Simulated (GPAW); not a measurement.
# Magnetic state of EuNi2As2 from several starts

Does EuNi2As2 prefer parallel or opposed moments, or none?

Program: GPAW 26.7.0. Level of theory: PBE with U = 6 eV on Eu f; plane waves with GPAW's PAW setups, scalar-relativistic. Results are calculated unless marked as measured.

**What experiment says.**

“Spiral magnetic ordering of the Eu moments in EuNi2As2” (2018, arxiv:1811.07343) reports for EuNi2As2, tetragonal ThCr2Si2 type, by single-crystal neutron diffraction (Bi-flux-grown single crystal, 2 K): moment (ordered Eu moment, in the ab plane) 6.75 ± 0.06 μB [refined with spiral model; absorption correction was difficult for the irregularly shaped …].

## 1. Starting point

The structure is tetragonal, space group I4/mmm (No. 139). Conventional cell: a = 4.087 Å, b = 4.087 Å, c = 10.127 Å, α = 90.00°, β = 90.00°, γ = 90.00°. Nearest to Eu lie 10 As at 3.20 to 3.69 Å and 8 Ni at 3.25 Å. Ni has 4 As at 2.35 Å and 4 Ni at 2.89 Å and 4 Eu at 3.25 Å nearest. Nearest to As lie 4 Ni at 2.35 Å and 5 As at 2.74 to 3.71 Å and 5 Eu at 3.20 to 3.69 Å. Farther neighbours are not listed.

The cell comes from a database of computed structures and need not be the stable phase.

## 2. Order 1, typed as ferro +++

The parallel start comes first: it fits the smallest cell, keeps the most symmetry and shows whether parallel moments form. A Hubbard term is added for the open shell, at a value in common use.

Contents of order1.py:

```python
import json
import numpy as np
from ase import Atoms
from ase.parallel import paropen, parprint
from gpaw import GPAW

atoms = Atoms(['Eu', 'Ni', 'Ni', 'As', 'As'],
    cell=[[-2.04371919, 2.04371919, 5.06338951],
         [2.04371919, -2.04371919, 5.06338951],
         [2.04371919, 2.04371919, -5.06338951]],
    scaled_positions=[[0.0, 0.0, 0.0],
         [0.75, 0.25, 0.5],
         [0.25, 0.75, 0.5],
         [0.63540339, 0.63540339, 0.0],
         [0.36459661, 0.36459661, 0.0]],
    pbc=True,
    magmoms=[7.0, 1.0, 1.0, 0.0, 0.0])
atoms.calc = GPAW(mode={'name': 'pw', 'ecut': 700},
    xc='PBE',
    kpts={'size': (10, 10, 10), 'gamma': True},
    occupations={'name': 'fermi-dirac', 'width': 0.05},
    convergence={'density': 1e-05, 'energy': 1e-05},
    maxiter=200,
    setups={'Eu': ':f,6.0'},
    symmetry={'tolerance': 1e-4},
    txt='order1.txt')
e = atoms.get_potential_energy(force_consistent=True)
res = {'free_energy': e, 'energy_sigma0': atoms.get_potential_energy(), 'fermi_energy': atoms.calc.get_fermi_level()}
res['moments'] = atoms.get_magnetic_moments().tolist()
res['total'] = atoms.get_magnetic_moment()
parprint('site moments (muB):', np.round(res['moments'], 3))
parprint(f"total moment: {res['total']:.3f} muB")
parprint(f'free energy: {e:.6f} eV')
atoms.calc.write('order1.gpw')
with paropen('results.json', 'w') as f:
    json.dump(res, f)
```

Launch:

```sh
$ OMP_NUM_THREADS=1 mpirun -n 4 gpaw python order1.py > order1.log
```

The log of the run:

```text
site moments (muB): [ 6.749e+00 -4.000e-03 -4.000e-03 -1.300e-02 -1.300e-02]
total moment: 7.028 muB
free energy: -37.063881 eV

--- order1.txt ---
Input parameters:
  mode=PW(ecut=700),
  convergence={'density': 1e-05, 'energy': 1e-05},
  kpts=MonkhorstPack(size=(10, 10, 10), gamma=True),
  maxiter=200,
  occupations=Occupations(name='fermi-dirac', width=0.05),
  setups={'Eu': ':f,6.0'},
  symmetry=Symmetry(tolerance=0.0001),
  xc=XC(name='PBE')

Diagonalizing LCAO Hamiltonian
Converting LCAO to pw mode

       As

       AsNi
            Ni

       Eu

Atoms  # Å, Bohr magnetons
|   | symbol |        x |         y |        z |    initial magnetic moments |
|---|--------|----------|-----------|----------|-----------------------------|
| 0 |     Eu | 0.000000 |  0.000000 | 0.000000 | ( 0.0000,  0.0000,  7.0000) |
| 1 |     Ni | 0.000000 |  2.043719 | 2.531695 | ( 0.0000,  0.0000,  1.0000) |
| 2 |     Ni | 2.043719 |  0.000000 | 2.531695 | ( 0.0000,  0.0000,  1.0000) |
| 3 |     As | 0.000000 | -0.000000 | 6.434590 | ( 0.0000,  0.0000,  0.0000) |
| 4 |     As | 0.000000 | -0.000000 | 3.692189 | ( 0.0000,  0.0000,  0.0000) |

Unit cell  # Å
| periodic |         x |         y |         z |  lengths |     angles |
|----------|-----------|-----------|-----------|----------|------------|
|      yes | -2.043719 |  2.043719 |  5.063390 | 5.830222 | 138.959449 |
|      yes |  2.043719 | -2.043719 |  5.063390 | 5.830222 | 138.959449 |
|      yes |  2.043719 |  2.043719 | -5.063390 | 5.830222 |  59.436689 |

Number of symmetries: 16

BZ-sampling:
  Number of BZ points: 1000
  Number of IBZ points: 102

  Monkhorst-Pack size: [10, 10, 10]
  Monkhorst-Pack shift: [0.05, 0.05, 0.05]

K-points  # in reciprocal-cell coordinates
|     |                                coordinates |     weight |
|-----|--------------------------------------------|------------|
|   0 | (  0.00000000,   0.00000000,   0.00000000) | 0.00100000 |
|   1 | (  0.10000000,  -0.10000000,   0.00000000) | 0.00400000 |
|   2 | (  0.10000000,  -0.10000000,   0.10000000) | 0.00400000 |
|   3 | (  0.10000000,   0.00000000,   0.00000000) | 0.00800000 |
|   4 | (  0.10000000,   0.10000000,  -0.10000000) | 0.00200000 |
|   5 | (  0.20000000,  -0.20000000,   0.00000000) | 0.00400000 |
|   6 | (  0.20000000,  -0.20000000,   0.10000000) | 0.00800000 |
|   7 | (  0.20000000,  -0.20000000,   0.20000000) | 0.00400000 |
|   8 | (  0.20000000,  -0.10000000,   0.00000000) | 0.01600000 |
|   9 | (  0.20000000,  -0.10000000,   0.10000000) | 0.00800000 |
| ... |                                            |            |
| 101 | (  0.50000000,   0.50000000,   0.50000000) | 0.00100000 |

Plane wave coefficients: 3600
Cutoff: 700.0 eV

Spin-components: 2 (collinear spins)
Bands:           45
Projectors:      30
Spin-degeneracy: 1
Datatype:        complex128

Parallelization:
  kpt:    4
  domain: 1
  band:   1

Density:
  Valence electrons: 59.0
  Components: 2
  Grid points: [36 36 36]
  Charge: 0.0  # |e|

Potential:
  Grid points: [36 36 36]

species:
  Eu:
    name:    Europium
    Z:       63.0
    valence: 17
    core:    46
    charge:  0.0  # [|e|]
    Hubbard: {U: 6.0,  # eV
              l: 3,
              scale: True}
    compensation charges:
      type: gauss
      rc: 0.35  # [Å]
      lmax: 2
    cutoffs:
      filter: 1.17  # [Å]
      core: 1.91  # [Å]
    projectors
    | kind |    occ | energy [eV] | rcut [Å] |
    |------|--------|-------------|----------|
    |   5s |  2.000 |     -44.666 |    1.164 |
    |   6s |  2.000 |      -3.623 |    1.164 |
    |   5p |  6.000 |     -23.775 |    1.164 |
    |   6p |  0.000 |      -1.197 |    1.164 |
    |   5d |  0.000 |      -1.557 |    1.164 |
    |   4f |  7.000 |      -2.712 |    1.164 |
    |    d |        |      25.654 |    1.164 |
    |    f |        |      24.500 |    1.164 |

    Using partial waves for Eu as LCAO basis

  Ni:
    name:    Nickel
    Z:       28.0
    valence: 16
    core:    12
    charge:  0.0  # [|e|]
    compensation charges:
      type: gauss
      rc: 0.36  # [Å]
      lmax: 2
    cutoffs:
      filter: 2.14  # [Å]
      core: 1.98  # [Å]
    projectors
    | kind |    occ | energy [eV] | rcut [Å] |
    |------|--------|-------------|----------|
    |   4s |  2.000 |      -5.642 |    1.164 |
    |   3p |  6.000 |     -71.394 |    1.207 |
    |   4p |  0.000 |      -1.226 |    1.207 |
    |   3d |  8.000 |      -8.875 |    1.138 |
    |    s |        |      21.570 |    1.164 |
    |    d |        |      18.337 |    1.138 |

    Using partial waves for Ni as LCAO basis

  As:
    name:    Arsenic
    Z:       33.0
    valence: 5
    core:    28
    charge:  0.0  # [|e|]
    compensation charges:
      type: gauss
      rc: 0.33  # [Å]
      lmax: 2
    cutoffs:
      filter: 1.87  # [Å]
      core: 2.96  # [Å]
    projectors
    | kind |    occ | energy [eV] | rcut [Å] |
    |------|--------|-------------|----------|
    |   4s |  2.000 |     -14.487 |    1.058 |
    |   4p |  3.000 |      -5.196 |    1.058 |
    |    s |        |      12.725 |    1.058 |
    |    p |        |      22.016 |    1.058 |
    |    d |        |       0.000 |    1.058 |

    Using partial waves for As as LCAO basis

Reference energy: -500822.755707  # eV

eigensolver:
  PPCG
  Converge bands: occupied
  niter=2

density mixing:
  MSR1-Mixer
  Pratt-step length: 0.05
  Maximum mixing coefficient: 0.75
  Old densities: 10
  SVD Regularization: 0.005
  Good broyden scale: 1.0
  Trust region scale: 1.0
  Backstep threshold: 4.0
  History deletion threshold: 6.0
  Fourier metric: weight=20.0, sigma=0.015

occupation numbers:
  Fermi-Dirac:
    width: 0.0500  # eV

poisson solver:
  ecut: 5600.0  # eV

xc functional:
  name: PBE with 2 nearest neighbor stencil

convergence criteria:
- Maximum integral of absolute [dens]ity change: 1e-05 electrons / valence electron
- Maximum [total energy] change in last 3 cyles: 1e-05 eV / valence electron
- Maximum integral of absolute [eigenst]ate change: 4e-08 eV^2 / valence electron
maximum number of iterations: 200

SCF iterations
|iter     |      energy | eigst |  dens |  magmom |
|---------|-------------|-------|-------|---------|
|iter:   1|       0s |  -38.921831 | +0.52 |       |  +9.0103|
|iter:   2|      49s |  -37.309936 | -1.08 | -0.95 |  +8.8831|
|iter:   3|      90s |  -36.802472 | -1.50 | -1.14 |  +8.7335|
|iter:   4|     132s |  -36.821475 | -2.16 | -1.32 |  +8.5166|
|iter:   5|     171s |  -36.946204 | -2.17 | -1.46 |  +8.0372|
|iter:   6|     210s |  -37.040788 | -2.26 | -1.68 |  +7.4672|
|iter:   7|     253s |  -37.051510 | -2.82 | -1.99 |  +7.1349|
|iter:   8|     305s |  -37.054852 | -3.54 | -2.27 |  +7.0415|
|iter:   9|     357s |  -37.054764 | -4.04 | -2.51 |  +6.9961|
|iter:  10|     400s |  -37.053858 | -4.26 | -2.75 |  +7.0103|
|iter:  11|     444s |  -37.053648 | -4.90 | -3.08 |  +7.0193|
|iter:  12|     487s |  -37.053514c| -4.64 | -3.29 |  +7.0286|
|iter:  13|     533s |  -37.053514c| -6.43 | -4.24 |  +7.0279|
|iter:  14|     577s |  -37.053514c| -7.46c| -4.60 |  +7.0277|
|iter:  15|     598s |  -37.053514c| -7.89c| -5.18c|  +7.0277|

Converged in 15 steps
Energy contributions relative to reference atoms: (reference = -500822.755707)

Energy contributions:
  Kinetic:          80.453595
  Coulomb:         -65.783063
  Zero:             -0.289361
  External:          0.000000
  Xc:              -51.424317
  Entropy:          -0.020735
  Spinorbit:         0.000000
  ----------------------------
  Free energy:     -37.063881
  Extrapolated:    -37.053514

dipole moment: (-24.740727, -24.740727, 5.628850)  # |e|*Ang

Total magnetic moment: (0.000000, 0.000000, 7.027680)

Local magnetic moments
|        x |        y |         z |
|----------|----------|-----------|
| 0.000000 | 0.000000 |  6.748717 |  # Eu   0
| 0.000000 | 0.000000 | -0.004423 |  # Ni   1
| 0.000000 | 0.000000 | -0.004423 |  # Ni   2
| 0.000000 | 0.000000 | -0.013126 |  # As   3
| 0.000000 | 0.000000 | -0.013126 |  # As   4

Fermi level: 9.368
Eigenvalues  # (at kpt = [0.000, 0.000, 0.000])
| band index |      eig [eV] | occ [0-1] |      eig [eV] | occ [0-1] |
|------------|---------------|-----------|---------------|-----------|
|          0 |       -54.222 |     1.000 |       -54.222 |     1.000 |
|        ... |               |           |               |           |
|         21 |         7.989 |     1.000 |         7.978 |     1.000 |
|         22 |         8.011 |     1.000 |         8.055 |     1.000 |
|         23 |         8.011 |     1.000 |         8.055 |     1.000 |
|         24 |         8.118 |     1.000 |         8.548 |     1.000 |
|         25 |         8.118 |     1.000 |         9.898 |     0.000 |
|         26 |         8.214 |     1.000 |        10.416 |     0.000 |
|         27 |         8.237 |     1.000 |        10.416 |     0.000 |
|         28 |         8.237 |     1.000 |        12.370 |     0.000 |
|         29 |         8.262 |     1.000 |        12.547 |     0.000 |
|         30 |         8.353 |     1.000 |        12.841 |     0.000 |
|         31 |         8.546 |     1.000 |        14.240 |     0.000 |
|         32 |         9.398 |     0.357 |        15.232 |     0.000 |
|         33 |        10.561 |     0.000 |        15.551 |     0.000 |
|         34 |        10.561 |     0.000 |        16.408 |     0.000 |
|         35 |        12.150 |     0.000 |        16.408 |     0.000 |
|        ... |               |           |               |           |
|         44 |        19.420 |     0.000 |        19.118 |     0.000 |

No gap
No difference between direct/indirect transitions
```

Elapsed: 12 min, on 4 MPI ranks of AMD EPYC 7571, shared host; peak memory 1.9 GiB.

Spin moment in the augmentation sphere by atom:

| atom | spin moment in the augmentation sphere (μB) |
| --- | --- |
| Eu1 | 6.75 |
| Ni2 | 0.00 |
| Ni3 | 0.00 |
| As4 | -0.01 |
| As5 | -0.01 |

Read from the output:

| Item | Value |
| --- | --- |
| magnetization | 7.028 μB |
| final state | ferromagnetic |

The moments seeded on 2 Ni atoms fell under 0.15 μB.

After 15 cycles the largest moment stands at 6.75 μB.

(Continued in part 2 of 2.)

[Logs and program files are shortened in this print: banners, set-up blocks, solver, clock and traceback lines can be left out without a mark of their own.]

[Logs are printed without paths, hosts, clocks, repeated set-up lines and the standing remarks that a program may print on its own settings, such as how far it seeks lower states.]

[Hosts, paths, dates, database ids (printed as entryN), source tags and the programs' standing remarks are cut or masked in the printed files.]

[Where a cell is said to come from a database of computed structures, the database is the Materials Project.]
